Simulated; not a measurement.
# KF (Carobbiite): accuracy against cost in an optics calculation

Which mesh, basis and number of bands does the spectrum of KF (Carobbiite) need?

Calculated with an electronic-structure code; DFT, PBE, plane-wave PAW, default files, scalar-relativistic, independent-particle optical response without local fields.

### 1. Starting point

The structure is cubic, space group Fm-3m (No. 225). Conventional cell: a = 5.344 Å, b = 5.344 Å, c = 5.344 Å, α = 90.00°, β = 90.00°, γ = 90.00°. Nearest to K lie 6 F at 2.67 Å. Nearest to F lie 6 K at 2.67 Å. Farther neighbours and most contacts between anions are not listed.

### 2. Ground state and bands

First the ground state: is it a metal or has it a gap?

File input.yaml:

```yaml
crystal:
  lattice:
    - [0.0, 2.67185, 2.67185]
    - [2.67185, 0.0, 2.67185]
    - [2.67185, 2.67185, 0.0]
  atoms:
    - { symbol: K, position: [0.0, 0.0, 0.0] }
    - { symbol: F, position: [0.5, 0.5, 0.5] }
kpoints:
  mp_grid: { grid: [7, 7, 7] }
  band_path:
    path:
      - [[0.0, 0.0, 0.0], [0.5, 0.0, 0.5], [0.5, 0.25, 0.75], [0.375, 0.375, 0.75], [0.0, 0.0, 0.0], [0.5, 0.5, 0.5], [0.625, 0.25, 0.625], [0.5, 0.25, 0.75], [0.5, 0.5, 0.5], [0.375, 0.375, 0.75]]
      - [[0.625, 0.25, 0.625], [0.5, 0.0, 0.5]]
    npoints: 5
scf:
  occupations: { method: fermi_dirac, width: 0.05 }
  n_extra_bands: 6
hamiltonian:
  xc: pbe
  pseudopotentials: { kind: paw }
output:
  forces: true
  stress: true
  populations: true
  write_bands: true
```

Started as:

```
> dft run input.yaml --threads 4 --pin off --max-ram 8192MiB --backend cpu --events-out ev --progress --plain --runs-dir out
```

Output:

```text
[...]
Crystal: 2 atoms, lattice volume = 38.148 Å³
Basis set: ecut = 420 eV, 725 PW (Γ), exchange–correlation on 54×54×54 points (8 copies of the dense FFT grid, shifted against one another)
Bands: 14, of which v1, the nominal top of the filled ones, is band 8 counted from 1 (7 counted from 0)
[...]
Space group: Fm-3m (ITA 225), of the structure as read, at distance tolerance 3.4e-5 Å
k-points: 20 of 343
[...]
preconditioner: auto → none  [insulator: Δε(μ)=6.179 eV  Ē_g=18.614 eV  σ=0.050 eV  W_gap=1.00  n_scr=14 (ndim 8)  ℏωp=22.5 eV  f_vac=0.122  D(μ)=0.00/eV (n_scr^D=0)  ε∞_Penn≈2.5]
[...]
SCF 1 converged in 9 iterations: F = -2348.796003 eV  dr2 = 3.94e-8
[...]
SCF converged after 9 iterations
Free energy (F): -2348.796003 eV
[...]
Fermi energy:    4.650275 eV
[...]
```

Wall time 0.98 s (4 threads of Arm Neoverse V2, shared host); peak memory 0.28 GiB; 1.9 s of CPU time.

There is a gap, 6.18 eV on the path, so no carriers' term is needed. The cell is left with a pressure of 1.4 GPa, as it stands unrelaxed at this level.

### 3. Spectrum

The spectrum is a sum over vertical transitions between filled and empty bands at the fixed density, so many empty bands are needed.

input.yaml, the sections that differ from step 2:

```yaml
kpoints:
  mp_grid: { grid: [7, 7, 7] }
scf:
  occupations: { method: fixed }
output:
  optics:
    e_range: [0, 15]
    de: 0.05
    sigma: 0.15
    nscf_kmesh: { grid: [12, 12, 12] }
    bands: { spectra_wanted_up_to: 15 }
# crystal, hamiltonian: as in step 2
```

Output:

```text
[...]
Crystal: 2 atoms, lattice volume = 38.148 Å³
Basis set: ecut = 420 eV, 725 PW (Γ)
Bands: 12, of which v1, the nominal top of the filled ones, is band 8 counted from 1 (7 counted from 0)
[...]
k-points: 20 of 343
[...]
SCF 1 converged in 9 iterations: F = -2348.796072 eV  dr2 = 8.10e-12
[...]
SCF converged after 9 iterations
Free energy (F): -2348.796072 eV
[...]
Fermi energy:    1.461647 eV
[...]
(head of the table of spectra)
# eps_inf(xx yy zz) = 2.104968 2.104968 2.104968
# eps_inf_bands = all
# eps_inf_summed_bands(xx yy zz) = 2.017972 2.017972 2.017972
# eps_inf_completed(xx yy zz) = 2.104968 2.104968 2.104968
# k_sum = mesh_cells
# eps2_relative_error = 0.0014
# eps_inf_relative_error = 0.0045
# f_sum_n_eff(xx yy zz) = 8.243006 8.243006 8.243006 of n_electrons = 16.000000
# f_sum_n_eff_momentum_only(xx yy zz) = 8.602207 8.602207 8.602207
# n_bands = 20
# n_bands_set_by = photon_energy
# valid_up_to_ev = 22.847622
# evaluated_top_ev = 53.450000
# all_electron_strengths = true
# band_completion = completed
# lanczos_steps = 8
# wanted_up_to_ev = 15.000000
# change_inside_cells = 0.0002 (estimated)
```

Wall time 3.3 s (4 threads); peak memory 0.52 GiB; 11 s of CPU time.

The Im ε, any direction by photon energy; read off at these points:

| photon energy (eV) | Im ε, any direction |
| --- | --- |
| 5.50 | 0 |
| 6.00 | 0.00420 |
| 6.50 | 0.276 |
| 7.00 | 0.413 |
| 7.50 | 0.495 |
| 8.00 | 0.560 |
| 8.50 | 0.888 |
| 9.00 | 1.14 |
| 9.50 | 1.39 |
| 10.00 | 1.62 |
| 10.40 | 1.96 |
| 10.50 | 1.79 |
| 11.00 | 0.384 |
| 11.50 | 1.26 |
| 11.80 | 1.61 |
| 12.00 | 1.29 |
| 12.50 | 0.804 |
| 13.00 | 1.01 |
| 13.50 | 1.32 |
| 14.00 | 0.795 |
| 14.50 | 0.208 |
| 15.00 | 0.951 |

The most distinct maxima of the Im ε, any direction lie at 10.40, 11.80 and 13.50 eV, the highest at 10.4 eV. 

### 4. K-mesh of the sum at mesh points

A plain sum over mesh points converges slowly, because sharp features of the joint density of states are sampled at few places.

Changes to input.yaml since step 3:

```diff
@@ -20,3 +20,4 @@
     sigma: 0.15
-    nscf_kmesh: { grid: [12, 12, 12] }
+    nscf_kmesh: { grid: [5, 5, 5] }
+    kdotp_interpolation: "off"
     bands: { spectra_wanted_up_to: 15 }
```

The other runs of the series differ from it in this setting alone.

| k-mesh of the sum at mesh points | electronic dielectric constant ε∞, mean over x, y and z (by symmetry where fewer were run) | against the last (%) | curve against the last (%) | time | memory (GiB) |
| --- | --- | --- | --- | --- | --- |
| 5×5×5 | 2.105 | +0.01 | 47.1 | 1.1 s | 0.26 |
| 6×6×6 | 2.105 | +0.00 | 40.5 | 1.2 s | 0.27 |
| 8×8×8 | 2.105 | +0.00 | 20.2 | 1.4 s | 0.28 |
| 11×11×11 | 2.105 | +0.00 | 10.9 | 1.8 s | 0.3 |
| 14×14×14 | 2.105 | +0.00 | 4.6 | 2.6 s | 0.34 |
| 19×19×19 | 2.105 | +0.00 | 0.0 | 4.5 s | 0.45 |

The curve's departure is the area between Im ε of a run and of the last, over the area under the last, as far as both reach. Times are for 4 threads of Arm Neoverse V2, shared host.

The Im ε has structure finer than the step of the table below, so its rows give means over 0.25 eV, whole bins alone (the curve runs from 0 to 15 eV). Peaks (eV: height): 5×5×5 7.400: 2.06, 9.100: 1.79, 9.550: 2.50, 10.450: 1.80, 12.000: 1.62, 12.750: 1.63, 13.750: 2.51; 11×11×11 7.900: 0.751, 8.500: 1.12, 10.000: 1.88, 10.450: 2.14, 11.850: 1.64, 12.900: 1.13, 13.450: 1.54; 19×19×19 10.350: 1.95, 11.800: 1.61, 13.500: 1.32.

The runs together. Im ε against photon energy; means over each step:

| photon energy (eV) | 5×5×5 | 11×11×11 | 19×19×19 |
| --- | --- | --- | --- |
| 5.50 | 0 | 0 | 0 |
| 5.75 | 0.00116 | 1.1e-4 | 3.2e-5 |
| 6.00 | 0.125 | 0.0122 | 0.00983 |
| 6.25 | 0.270 | 0.105 | 0.121 |
| 6.50 | 0.0167 | 0.320 | 0.271 |
| 6.75 | 3.0e-5 | 0.259 | 0.361 |
| 7.00 | 0.0356 | 0.544 | 0.408 |
| 7.25 | 1.01 | 0.370 | 0.455 |
| 7.50 | 1.60 | 0.489 | 0.502 |
| 7.75 | 0.211 | 0.581 | 0.518 |
| 8.00 | 0.0360 | 0.553 | 0.570 |
| 8.25 | 0.218 | 0.572 | 0.659 |
| 8.50 | 1.08 | 1.03 | 0.880 |
| 8.75 | 0.712 | 0.906 | 1.03 |
| 9.00 | 1.33 | 1.23 | 1.14 |
| 9.25 | 1.24 | 1.17 | 1.25 |
| 9.50 | 2.14 | 1.47 | 1.39 |
| 9.75 | 1.91 | 1.37 | 1.48 |
| 10.00 | 1.16 | 1.77 | 1.62 |
| 10.25 | 1.08 | 1.63 | 1.82 |
| 10.50 | 1.65 | 1.90 | 1.74 |
| 10.75 | 0.840 | 0.908 | 0.998 |
| 11.00 | 1.05 | 0.478 | 0.435 |
| 11.25 | 0.879 | 0.626 | 0.651 |
| 11.50 | 1.31 | 1.26 | 1.24 |
| 11.75 | 1.04 | 1.55 | 1.55 |
| 12.00 | 1.48 | 1.28 | 1.28 |
| 12.25 | 0.804 | 0.742 | 0.746 |
| 12.50 | 0.658 | 0.799 | 0.800 |
| 12.75 | 1.44 | 0.960 | 0.946 |
| 13.00 | 0.673 | 1.00 | 1.02 |
| 13.25 | 0.314 | 1.04 | 1.10 |
| 13.50 | 1.18 | 1.43 | 1.27 |
| 13.75 | 2.21 | 0.831 | 0.984 |
| 14.00 | 0.868 | 0.773 | 0.767 |
| 14.25 | 0.144 | 0.543 | 0.441 |
| 14.50 | 0.0298 | 0.148 | 0.213 |
| 14.75 | 0.120 | 0.353 | 0.372 |

Even the cheapest run, 5×5×5, lies within 1 % of the last. The whole curve is within 5 % from 14×14×14 on.

### 5. K-mesh with k·p interpolation

Interpolation inside the mesh's cells should converge on much coarser meshes.

Changes to input.yaml since step 4:

```diff
@@ -20,4 +20,3 @@
     sigma: 0.15
-    nscf_kmesh: { grid: [5, 5, 5] }
-    kdotp_interpolation: "off"
+    nscf_kmesh: { grid: [4, 4, 4] }
     bands: { spectra_wanted_up_to: 15 }
```

The other runs of the series differ from it in this setting alone.

| k-mesh with k·p interpolation | electronic dielectric constant ε∞, mean over x, y and z (by symmetry where fewer were run) | against the last (%) | main peak (eV) | curve against the last (%) | time | memory (GiB) |
| --- | --- | --- | --- | --- | --- | --- |
| 4×4×4 | 2.107 | +0.06 | 10.38 | 0.2 | 1.2 s | 0.38 |
| 6×6×6 | 2.105 | -0.01 | 10.38 | 0.1 | 1.6 s | 0.4 |
| 8×8×8 | 2.105 | +0.00 | 10.38 | 0.0 | 2.3 s | 0.43 |
| 12×12×12 | 2.105 | -0.01 | 10.38 | 0.1 | 3.3 s | 0.52 |
| 16×16×16 | 2.105 | +0.00 | 10.38 | 0.0 | 5.8 s | 0.64 |

Times are for 4 threads of Arm Neoverse V2, shared host.

The runs together. Table of Im ε by photon energy; read off at these points:

| photon energy (eV) | 4×4×4 | 8×8×8 = 16×16×16 |
| --- | --- | --- |
| 5.50 | 0 | 0 |
| 6.00 | 0.00419 | 0.00423 |
| 6.50 | 0.276 | 0.276 |
| 7.00 | 0.413 | 0.413 |
| 7.50 | 0.495 | 0.495 |
| 8.00 | 0.560 | 0.560 |
| 8.50 | 0.884 | 0.885 |
| 9.00 | 1.14 | 1.15 |
| 9.50 | 1.40 | 1.39 |
| 10.00 | 1.62 | 1.62 |
| 10.40 | 1.96 | 1.96 |
| 10.50 | 1.79 | 1.79 |
| 11.00 | 0.386 | 0.385 |
| 11.50 | 1.26 | 1.26 |
| 11.80 | 1.61 | 1.61 |
| 12.00 | 1.29 | 1.29 |
| 12.50 | 0.806 | 0.803 |
| 13.00 | 1.01 | 1.01 |
| 13.50 | 1.32 | 1.32 |
| 14.00 | 0.794 | 0.795 |
| 14.50 | 0.209 | 0.208 |
| 15.00 | 0.958 | 0.949 |

Even the cheapest run, 4×4×4, lies within 1 % of the last. The whole curve is within 5 % from 4×4×4 on.

### 6. Number of bands

Each empty band adds transitions at higher energy and a little to the static response.

Changes to input.yaml since step 5:

```diff
@@ -20,3 +20,3 @@
     sigma: 0.15
-    nscf_kmesh: { grid: [4, 4, 4] }
-    bands: { spectra_wanted_up_to: 15 }
+    nscf_kmesh: { grid: [12, 12, 12] }
+    bands: { spectra_wanted_up_to: 6 }
```

The other runs of the series differ from it in this setting alone.

| number of bands | ε∞ from the summed bands alone | against the last (%) | time | memory (GiB) |
| --- | --- | --- | --- | --- |
| 13 bands | 1.757 | -15.98 | 3 s | 0.42 |
| 16 bands | 1.941 | -7.15 | 3.1 s | 0.47 |
| 20 bands | 2.018 | -3.49 | 3.3 s | 0.52 |
| 31 bands | 2.068 | -1.10 | 3.7 s | 0.58 |
| 51 bands | 2.091 | +0.00 | 4.4 s | 0.68 |

Times are for 4 threads of Arm Neoverse V2, shared host.

The runs together. The Im ε by photon energy; read off at these points:

| photon energy (eV) | 13 bands | 20 bands | 51 bands |
| --- | --- | --- | --- |
| 5.75 | 1.7e-6 | 1.6e-6 | 1.6e-6 |
| 6.00 | 0.00420 | 0.00420 | 0.00416 |
| 6.25 | 0.121 | 0.121 | 0.120 |
| 6.50 | 0.276 | 0.276 | 0.275 |
| 6.75 | 0.357 | 0.357 | 0.356 |
| 7.00 | 0.413 | 0.413 | 0.413 |
| 7.25 | 0.458 | 0.457 | 0.457 |
| 7.50 | 0.495 | 0.495 | 0.495 |
| 7.75 | 0.528 | 0.528 | 0.528 |

The last two runs still differ by 1.1 %, so the number of bands isn't converged to 1 % within this series. With the program's estimate for the higher bands added, the runs give 2.105 to 2.105, so the estimate removes most of this error.

### 7. Basis size

The basis has to describe filled and empty states alike.

Changes to input.yaml since step 6:

```diff
@@ -15,2 +15,4 @@
   pseudopotentials: { kind: paw }
+basis:
+  ecutwfc: 230.0
 output:
@@ -21,2 +23,2 @@
     nscf_kmesh: { grid: [12, 12, 12] }
-    bands: { spectra_wanted_up_to: 6 }
+    bands: { spectra_wanted_up_to: 15 }
```

The other runs of the series differ from it in this setting alone.

| basis size | electronic dielectric constant ε∞, mean over x, y and z (by symmetry where fewer were run) | against the last (%) | main peak (eV) | curve against the last (%) | time | memory (GiB) |
| --- | --- | --- | --- | --- | --- | --- |
| 230 eV | 2.054 | -2.43 | 10.58 | 25.9 | 2 s | 0.49 |
| 290 eV | 2.094 | -0.54 | 10.41 | 4.8 | 2.5 s | 0.49 |
| 360 eV | 2.104 | -0.08 | 10.39 | 0.6 | 2.8 s | 0.5 |
| 420 eV | 2.105 | -0.01 | 10.38 | 0.1 | 3.3 s | 0.52 |
| 520 eV | 2.105 | -0.00 | 10.38 | 0.1 | 3.9 s | 0.54 |
| 670 eV | 2.105 | +0.00 | 10.38 | 0.0 | 5.6 s | 0.57 |

Times are for 4 threads of Arm Neoverse V2, shared host.

From 290 eV on, the result stays within 1 % of the last run, at 44 % of its time. The whole curve is within 5 % from 290 eV on.

### 8. K-mesh of the static perturbation run

This series holds local fields and the functional's kernel, unlike the sums above. Perturbation theory needs no empty bands, but the field response converges with the mesh more slowly than the energy.

input.yaml, the sections that differ from step 7:

```yaml
kpoints:
  mp_grid: { grid: [4, 4, 4] }
dielectric:
  field_mesh: kpoints
# crystal, scf, hamiltonian: as in step 7
# basis: removed
# output: removed
```

The other runs of the series differ from it in this setting alone.

| k-mesh of the static perturbation run | electronic dielectric constant ε∞, mean over x, y and z (by symmetry where fewer were run) | against the last (%) | time | memory (GiB) |
| --- | --- | --- | --- | --- |
| 4×4×4 | 1.984 | -0.07 | 0.67 s | 0.29 |
| 5×5×5 | 1.986 | -0.01 | 0.83 s | 0.3 |
| 7×7×7 | 1.986 | +0.00 | 1.4 s | 0.32 |
| 10×10×10 | 1.986 | +0.00 | 3 s | 0.4 |

Times are for 4 threads of Arm Neoverse V2, shared host.

Even the cheapest run, 4×4×4, lies within 1 % of the last.

### 9. Results

```
k-mesh of the sum at mesh points      : 5×5×5 (2.105, 1.1 s)
k-mesh with k·p interpolation         : 4×4×4 (2.107, 1.2 s)
number of bands                       : not converged (2.091, 4.4 s)
basis size                            : 290 eV (2.094, 2.5 s)
k-mesh of the static perturbation run : 4×4×4 (1.984, 0.67 s)
```

**Reading.** Settings that hold the static response within 1 %: basis size: 290 eV; k-mesh of the static perturbation run: 4×4×4; k-mesh with k·p interpolation: 4×4×4; k-mesh of the sum at mesh points: 5×5×5. Not converged here: number of bands (summed bands alone). The static response is most sensitive to the number of bands (summed bands alone), where the cheapest run is off by 16.0 %. For the whole curve within 5 %: k-mesh of the sum at mesh points: 14×14×14; k-mesh with k·p interpolation: 4×4×4; basis size: 290 eV. Converging each setting alone doesn't prove that they hold together. Convergence concerns the numerics only. In the base spectrum excitons and phonon-assisted transitions are missing, and so are local fields; PBE gaps are as a rule too small, which pulls the onset down and ε∞ up. In the base run ε includes the program's bounded estimate of what the bands above those summed add.

[Logs are printed without paths, hosts, clocks, repeated set-up lines and the standing remarks that a program may print on its own settings, such as how far it seeks lower states.]

[Hosts, paths, dates, database ids (printed as entryN), source tags and the programs' standing remarks are cut or masked in the printed files.]
